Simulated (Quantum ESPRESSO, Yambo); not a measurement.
# Cu2O (Cuprite): Bethe-Salpeter spectra with Yambo, part 2 of 3

Aim: the absorption spectrum of Cu2O (Cuprite) with electron-hole interaction, and what each part of the kernel does.

Quantum ESPRESSO 7.5 and Yambo 5.3.0; LDA and many-body steps on it, plane waves. Known limits of the many-body steps: not at the basis limit; d shell near the gap, gap tends to lie low; coarse k mesh; bindings not settled in the k mesh.

So far. Step 4 (Screening and self-energy, 4×4×4 mesh, 158 bands …): The gap on the mesh goes from 0.51 eV to 1.35 eV, a correction of +0.84 eV. Step 5 (Excitons): The lowest state lies at 1.181 eV, 0.169 eV under the direct gap.

The database entry behind the starting cell differs from later determinations by our own check (0.1 to 0.3 % short, probably kX units), so it need not match the best structure at ambient conditions.

In doubt: a PseudoDojo file used here is known to give poor structures and forces, which bears on pressures, cells, forces and phonons.

### Step 6. Levels from G0W0

This step: Bethe-Salpeter equation on LDA with G0W0 levels, plane waves, norm-conserving pseudopotentials.

bse4.in reads:

```
optics
bss
bse
em1s
dipoles
rim_cut
RandQpts= 1000000
RandGvec= 1 RL
Chimod= "HARTREE"
BSKmod= "SEX"
BSEmod= "resonant"
BSSmod= "d"
BSENGexx= 30 Ry
BSENGBlk= 6 Ry
% BSEQptR
 1 | 1 |
%
% BSEBands
 30 | 48 |
%
% BEnRange
 0 | 5 | eV
%
% BDmRange
 0.1 | 0.1 | eV
%
BEnSteps= 101
% BLongDir
 1 | 0 | 0 |
%
% BndsRnXs
 1 | 96 |
%
NGsBlkXs= 6 Ry
% LongDrXs
 1 | 1 | 1 |
%
KfnQPdb= "E < ./gw1/ndb.QP"
WRbsWF
```

Command:

```console
> OMP_NUM_THREADS=1 mpirun -n 4 yambo -F bse4.in -J bse4,bse3_W -C bse4 > bse4.log
```

What it wrote:

```text
 Yambo, version 5.3.0

 [02] CORE Variables Setup
 =========================

  [... cell, symmetries and grids as in the set-up ...]

  [02.05] Energies & Occupations
  ==============================

  [X] === General ===
  [X] Electronic Temperature                        :  0.000000  0.000000 [eV K]
  [X] Bosonic    Temperature                        :  0.000000  0.000000 [eV K]
  [X] Finite Temperature mode                       : no
  [X] El. density                                   :  0.11383E+25 [cm-3]
  [X] Fermi Level                                   :  10.91997 [eV]

  [X] === Gaps and Widths ===
  [X] Conduction Band Min                           :  0.507930 [eV]
  [X] Valence Band Max                              :  0.000000 [eV]
  [X] Filled Bands                                  :   44
  [X] Empty Bands                                   :   45  158
  [X] Direct Gap                                    :  0.507930 [eV]
  [X] Direct Gap localized at k                     :  1
  [X] Indirect Gap                                  :  0.507930 [eV]
  [X] Indirect Gap between kpts                     :  1  1
  [X] Last valence band width                       :  0.668997 [eV]
  [X] 1st conduction band width                     :  1.887454 [eV]

 [03] Transferred momenta grid and indexing
 ==========================================

 IBZ Q-points                                      :  10
 BZ  Q-points                                      :   64

 K/Q-points units:
 rlu = crystal or reduced units; cc = cartesian coordinates; iku = interal k-units

 Q [ 1]         [rlu]:  0.000000  0.000000  0.000000
 Q [ 2]         [rlu]:  0.000000  0.000000  0.250000
 Q [ 3]         [rlu]:  0.000000  0.000000 -0.500000
[...]
[K+QP] === Gaps and Widths ===
  [K+QP] Conduction Band Min                        :  1.350020 [eV]
  [K+QP] Valence Band Max                           :  0.000000 [eV]
  [K+QP] Filled Bands                               :   44
  [K+QP] Empty Bands                                :   45  158
  [K+QP] Direct Gap                                 :  1.350020 [eV]
  [K+QP] Direct Gap localized at k                  :  1
  [K+QP] Indirect Gap                               :  1.350020 [eV]
  [K+QP] Indirect Gap between kpts                  :  1  1
  [K+QP] Last valence band width                    :  0.705424 [eV]
  [K+QP] 1st conduction band width                  :  1.711342 [eV]

  [coarse-grid] Minimum Bare Gap        [ev]:  0.507930
  [coarse-grid] Minimum Gap Correction  [ev]:  0.842090

  Eqp @ K [ 1]
  -111.4261 -111.4242 -111.4242 -111.4242  -69.4650  -69.4509  -69.4509  -69.4509
  -69.17898 -69.17898 -69.17038 -69.17038 -69.17038 -69.16919 -69.16919 -69.16919
  -20.06953 -19.26914  -7.54708  -7.54708  -7.54708  -5.08563  -5.07028  -5.07028
[...]
Eqp @ K [ 2]
[...]
Eqp @ K [ 3]
[...]
Eqp @ K [ 8]
[...]
Eqp @ K [ 9]
[...]
[... 9 further rows ...]
   24.96521  24.96521  28.39153  31.40903  31.40903  31.40903  31.81139  31.81139
   32.28834  32.28834  32.28834  33.50602  34.04826  34.04826  34.13575  34.13575

 [06] Dipoles
 ============

  [06.01] Setup: observables and procedures
  =========================================

  [WARNING] [r,Vnl^pseudo] included in position and velocity dipoles.

  [WARNING] In case H contains other non local terms, these are neglected

 [07] Static Dielectric Matrix
 =============================

    [08.01.05.02] Main kernel loop
    ==============================

    [08.01.05.03] Wave-Function Phases
    ==================================

    [BSE] WF phases found       :  36.89693 [o/o]

   [08.01.06] BSE solver(s) @q1
   ============================

   [08.01.07] Diago Solver @q1
   ===========================

 [11] Game Over & Game summary
```

This step gave:

| Property | Result |
| --- | --- |
| transitions in the window | 3840 |
| direct gap of the transition levels | 1.350 eV |
| lowest state | 1.184 eV |
| first strong exciton (over a fiftieth of the strongest listed) | 1.336 eV |
| binding of the lowest state below the direct gap | 0.1664 eV |
| Coulomb term of one mesh cell | 0.2117 eV |

The binding is 0.79 times the screened Coulomb term of one mesh cell (0.21 eV), so it is not shown settled.

The lowest state lies at 1.184 eV, 0.166 eV under the direct gap.

The program warns that the window of bands cuts a degenerate level, which breaks the symmetry of states and spectrum.

### Step 7. Triplet (no exchange term)

This step: Bethe-Salpeter equation on LDA with a scissors shift, plane waves, norm-conserving pseudopotentials.

bse5.in, as its differences from bse4.in of step 6:

```diff
@@ -12,3 +12,3 @@
 BSSmod= "d"
-BSENGexx= 30 Ry
+BSENGexx= 1 RL
 BSENGBlk= 6 Ry
@@ -37,3 +37,5 @@
 %
-KfnQPdb= "E < ./gw1/ndb.QP"
+% KfnQP_E
+ 0.842 | 1.0 | 1.0 |
+%
 WRbsWF
```

Command:

```console
> OMP_NUM_THREADS=1 mpirun -n 4 yambo -F bse5.in -J bse5,bse3_W -C bse5 > bse5.log
```

What it wrote:

```text
 Yambo, version 5.3.0

 [02] CORE Variables Setup
 =========================

  [... cell, symmetries and grids as in the set-up ...]

  [02.05] Energies & Occupations
  ==============================

  [X] === General ===
  [X] Electronic Temperature                        :  0.000000  0.000000 [eV K]
  [X] Bosonic    Temperature                        :  0.000000  0.000000 [eV K]
  [X] Finite Temperature mode                       : no
  [X] El. density                                   :  0.11383E+25 [cm-3]
  [X] Fermi Level                                   :  10.91997 [eV]

  [X] === Gaps and Widths ===
  [X] Conduction Band Min                           :  0.507930 [eV]
  [X] Valence Band Max                              :  0.000000 [eV]
  [X] Filled Bands                                  :   44
  [X] Empty Bands                                   :   45  158
  [X] Direct Gap                                    :  0.507930 [eV]
  [X] Direct Gap localized at k                     :  1
  [X] Indirect Gap                                  :  0.507930 [eV]
  [X] Indirect Gap between kpts                     :  1  1
  [X] Last valence band width                       :  0.668997 [eV]
  [X] 1st conduction band width                     :  1.887454 [eV]

 [03] Transferred momenta grid and indexing
 ==========================================

 IBZ Q-points                                      :  10
 BZ  Q-points                                      :   64

 K/Q-points units:
 rlu = crystal or reduced units; cc = cartesian coordinates; iku = interal k-units

 Q [ 1]         [rlu]:  0.000000  0.000000  0.000000
 Q [ 2]         [rlu]:  0.000000  0.000000  0.250000
 Q [ 3]         [rlu]:  0.000000  0.000000 -0.500000
[...]
[K+QP] === Gaps and Widths ===
  [K+QP] Conduction Band Min                        :  1.349930 [eV]
  [K+QP] Valence Band Max                           :  0.000000 [eV]
  [K+QP] Filled Bands                               :   44
  [K+QP] Empty Bands                                :   45  158
  [K+QP] Direct Gap                                 :  1.349930 [eV]
  [K+QP] Direct Gap localized at k                  :  1
  [K+QP] Indirect Gap                               :  1.349930 [eV]
  [K+QP] Indirect Gap between kpts                  :  1  1
  [K+QP] Last valence band width                    :  0.668997 [eV]
  [K+QP] 1st conduction band width                  :  1.887454 [eV]

  [coarse-grid] Minimum Bare Gap        [ev]:  0.507930
  [coarse-grid] Minimum Gap Correction  [ev]:  0.842000

  Eqp @ K [ 1]
  -111.2538 -111.2519 -111.2519 -111.2519  -69.2927  -69.2786  -69.2786  -69.2786
  -69.00669 -69.00669 -68.99809 -68.99809 -68.99809 -68.99690 -68.99690 -68.99690
  -19.89724 -19.09685  -7.37478  -7.37478  -7.37478  -4.91334  -4.89798  -4.89798
[...]
Eqp @ K [ 2]
[...]
Eqp @ K [ 3]
[...]
Eqp @ K [ 8]
[...]
Eqp @ K [ 9]
[...]
[... 9 further rows ...]
   24.80782  24.80782  28.23414  31.25165  31.25165  31.25165  31.65401  31.65401
   32.13095  32.13095  32.13095  33.34863  33.89088  33.89088  33.97836  33.97836

 [06] Dipoles
 ============

  [06.01] Setup: observables and procedures
  =========================================

  [WARNING] [r,Vnl^pseudo] included in position and velocity dipoles.

  [WARNING] In case H contains other non local terms, these are neglected

 [07] Static Dielectric Matrix
 =============================

    [08.01.05.02] Main kernel loop
    ==============================

    [08.01.05.03] Wave-Function Phases
    ==================================

    [BSE] WF phases found       :  36.89693 [o/o]

   [08.01.06] BSE solver(s) @q1
   ============================

   [08.01.07] Diago Solver @q1
   ===========================

 [11] Game Over & Game summary
```

The lowest triplet lies at 1.141 eV; without spin-orbit coupling triplets are dark, so no spectrum is read.

The program warns that the window of bands cuts a degenerate level, which breaks the symmetry of states and spectrum.

### Step 8. Beyond Tamm-Dancoff

bse6.in, as its differences from bse5.in of step 7:

```diff
@@ -10,5 +10,5 @@
 BSKmod= "SEX"
-BSEmod= "resonant"
+BSEmod= "coupling"
 BSSmod= "d"
-BSENGexx= 1 RL
+BSENGexx= 30 Ry
 BSENGBlk= 6 Ry
@@ -18,3 +18,3 @@
 % BSEBands
- 30 | 48 |
+ 36 | 48 |
 %
```

Command:

```console
> OMP_NUM_THREADS=1 mpirun -n 4 yambo -F bse6.in -J bse6,bse3_W -C bse6 > bse6.log
```

What it wrote:

```text
 Yambo, version 5.3.0

 [02] CORE Variables Setup
 =========================

  [... cell, symmetries and grids as in the set-up ...]

  [02.05] Energies & Occupations
  ==============================

  [X] === General ===
  [X] Electronic Temperature                        :  0.000000  0.000000 [eV K]
  [X] Bosonic    Temperature                        :  0.000000  0.000000 [eV K]
  [X] Finite Temperature mode                       : no
  [X] El. density                                   :  0.11383E+25 [cm-3]
[...]
=========================================

  [WARNING] [r,Vnl^pseudo] included in position and velocity dipoles.

  [WARNING] In case H contains other non local terms, these are neglected

 [07] Static Dielectric Matrix
 =============================

    [08.01.05.02] Main kernel loop
    ==============================

    [08.01.05.03] Wave-Function Phases
    ==================================

    [BSE] WF phases found       :  37.85256 [o/o]

   [08.01.06] BSE solver(s) @q1
   ============================

   [08.01.07] Diago Solver @q1
   ===========================

   [WARNING] Parallel non-herm diag not yet implemented. Switching to LK

 [11] Game Over & Game summary
```

Numbers from this step:

```
transitions in the window                                      : 2304
direct gap of the transition levels                            : 1.350 eV
lowest state                                                   : 1.179 eV
first strong exciton (over a fiftieth of the strongest listed) : 1.851 eV
binding of the lowest state below the direct gap               : 0.1711 eV
Coulomb term of one mesh cell                                  : 0.2117 eV
```

The binding is 0.81 times the screened Coulomb term of one mesh cell (0.21 eV), so it is not shown settled.

The lowest state lies at 1.179 eV, 0.171 eV under the direct gap.

The ε₂ has structure finer than the step of the table below, so its rows give means over 0.2 eV, whole bins alone (the curve runs from 0 to 5 eV). Peaks (eV: height): BSE 1.85: 21.5, 2.90: 19.5, 3.30: 18.6, 4.20: 13.3; no electron-hole interaction 2.05: 17.6, 3.15: 13.0, 3.60: 17.0, 4.55: 15.2.

Field along x; broadening 0.1 eV; transition window only. Limits: finite bands, cutoff and mesh; d shell near the gap, gap tends to lie low; exciton not shown settled in the k mesh. The ε₂ by photon energy; means over each step:

```
photon energy (eV)     BSE  no electron-hole interaction
               0.2  0.0432                        0.0286
               0.4  0.0912                        0.0598
               0.6   0.151                        0.0967
               0.8   0.233                         0.144
               1.0   0.363                         0.213
               1.2   0.605                         0.323
               1.4    1.19                         0.534
               1.6    3.52                          1.06
               1.8    15.4                          3.28
               2.0    8.32                          13.4
               2.2    2.41                          6.09
               2.4    1.92                          1.82
               2.6    3.14                          1.37
               2.8    10.8                          2.00
               3.0    14.5                          6.57
               3.2    16.4                          10.0
               3.4    13.5                          9.90
               3.6    7.66                          16.2
               3.8    6.03                          10.1
               4.0    10.6                          5.45
               4.2    12.3                          8.86
               4.4    7.93                          11.1
               4.6    4.70                          13.5
               4.8    2.70                          9.41
```

The program warns that the window of bands cuts a degenerate level, which breaks the symmetry of states and spectrum.

### Step 9. Finite momentum (q 2)

bse7.in reads:

```
optics
bss
bse
em1s
dipoles
rim_cut
RandQpts= 1000000
RandGvec= 1 RL
Chimod= "HARTREE"
BSKmod= "SEX"
BSEmod= "resonant"
BSSmod= "d"
BSENGexx= 30 Ry
BSENGBlk= 6 Ry
% BSEQptR
 2 | 2 |
%
% BSEBands
 33 | 48 |
%
% BEnRange
 0 | 4 | eV
%
% BDmRange
 0.1 | 0.1 | eV
%
BEnSteps= 81
% BLongDir
 1 | 0 | 0 |
%
% BndsRnXs
 1 | 96 |
%
NGsBlkXs= 6 Ry
% LongDrXs
 1 | 1 | 1 |
%
% KfnQP_E
 0.842 | 1.0 | 1.0 |
%
WRbsWF
```

Command:

```console
> OMP_NUM_THREADS=1 mpirun -n 4 yambo -F bse7.in -J bse7,bse3_W -C bse7 > bse7.log
```

What it wrote:

```text
 Yambo, version 5.3.0

 [02] CORE Variables Setup
 =========================

  [... cell, symmetries and grids as in the set-up ...]

  [02.05] Energies & Occupations
  ==============================

  [X] === General ===
  [X] Electronic Temperature                        :  0.000000  0.000000 [eV K]
  [X] Bosonic    Temperature                        :  0.000000  0.000000 [eV K]
  [X] Finite Temperature mode                       : no
  [X] El. density                                   :  0.11383E+25 [cm-3]
[...]
[06] Dipoles
 ============

  [06.01] Setup: observables and procedures
  =========================================

  [WARNING] [r,Vnl^pseudo] included in position and velocity dipoles.

  [WARNING] In case H contains other non local terms, these are neglected

 [07] Static Dielectric Matrix
 =============================

    [08.01.05.02] Main kernel loop
    ==============================

    [08.01.05.03] Wave-Function Phases
    ==================================

    [BSE] WF phases found       :  37.29167 [o/o]

   [08.01.06] BSE solver(s) @q2
   ============================

   [08.01.07] Diago Solver @q2
   ===========================

 [11] Game Over & Game summary
```

This step gave:

```
transitions in the window                                      : 3072
lowest state                                                   : 1.345 eV
first strong exciton (over a fiftieth of the strongest listed) : 1.992 eV
```

The lowest state lies at 1.345 eV.

The program warns that the window of bands cuts a degenerate level, which breaks the symmetry of states and spectrum.

### Step 10. Finite momentum (q 3)

bse8.in, as its differences from bse7.in of step 9:

```diff
@@ -15,3 +15,3 @@
 % BSEQptR
- 2 | 2 |
+ 3 | 3 |
 %
```

Command:

```console
> OMP_NUM_THREADS=1 mpirun -n 4 yambo -F bse8.in -J bse8,bse3_W -C bse8 > bse8.log
```

What it wrote:

```text
 Yambo, version 5.3.0

 [02] CORE Variables Setup
 =========================

  [... cell, symmetries and grids as in the set-up ...]

  [02.05] Energies & Occupations
  ==============================

  [X] === General ===
  [X] Electronic Temperature                        :  0.000000  0.000000 [eV K]
  [X] Bosonic    Temperature                        :  0.000000  0.000000 [eV K]
  [X] Finite Temperature mode                       : no
  [X] El. density                                   :  0.11383E+25 [cm-3]
[...]
[06] Dipoles
 ============

  [06.01] Setup: observables and procedures
  =========================================

  [WARNING] [r,Vnl^pseudo] included in position and velocity dipoles.

  [WARNING] In case H contains other non local terms, these are neglected

 [07] Static Dielectric Matrix
 =============================

    [08.01.05.02] Main kernel loop
    ==============================

    [08.01.05.03] Wave-Function Phases
    ==================================

    [BSE] WF phases found       :  37.29167 [o/o]

   [08.01.06] BSE solver(s) @q3
   ============================

   [08.01.07] Diago Solver @q3
   ===========================

 [11] Game Over & Game summary
```

This step gave:

```yaml
transitions_in_the_window: 3072
lowest_state: 1.615 eV
first_strong_exciton_over_a_fiftieth_of_the_strongest_listed: 2.260 eV
```

The lowest state lies at 1.615 eV.

Longitudinal response along q; broadening 0.1 eV; transition window only; momentum transfer q number 3. Limits: finite bands, cutoff and mesh; d shell near the gap, gap tends to lie low; exciton not shown settled in the k mesh. The ε₂ by photon energy; read off at these points:

```
photon energy (eV)     BSE  no electron-hole interaction
              0.00  0.0157                        0.0198
              0.15  0.0168                        0.0212
              0.30  0.0179                        0.0228
              0.40  0.0188                        0.0240
              0.55  0.0202                        0.0260
              0.70  0.0218                        0.0283
              0.85  0.0236                        0.0309
              0.95  0.0250                        0.0328
              1.10  0.0273                        0.0362
              1.25  0.0300                        0.0401
              1.40  0.0331                        0.0447
              1.50  0.0356                        0.0483
              1.65  0.0399                        0.0547
              1.80  0.0454                        0.0627
              1.95  0.0524                        0.0731
              2.05  0.0585                        0.0819
              2.20  0.0717                         0.100
              2.35  0.0906                         0.134
              2.50   0.119                         0.174
              2.60   0.156                         0.202
              2.75   0.301                         0.301
              2.90   0.817                         0.549
              3.00    1.01                         0.979
              3.05   0.889                          1.33
              3.15   0.631                          2.05
              3.30   0.770                          1.74
              3.45   0.871                          2.11
              3.60    1.18                          2.12
              3.70    1.74                          2.39
              3.75    1.89                          2.40
              3.85    1.75                          2.69
              4.00    1.52                          3.91
```

The program warns that the window of bands cuts a degenerate level, which breaks the symmetry of states and spectrum.

[end of part 2 of 3]

[Paths, hosts, dates, memory and timing lines, banners, echoed tables and standing remarks are left out of the program output.]

[Logs are printed without paths, hosts, clocks, repeated set-up lines and the standing remarks that a program may print on its own settings, such as how far it seeks lower states.]

[Runs of the session that timed out or met a known fault of the program may be left out.]

[Hosts, paths, dates, database ids (printed as entryN), source tags and the programs' standing remarks are cut or masked in the printed files.]
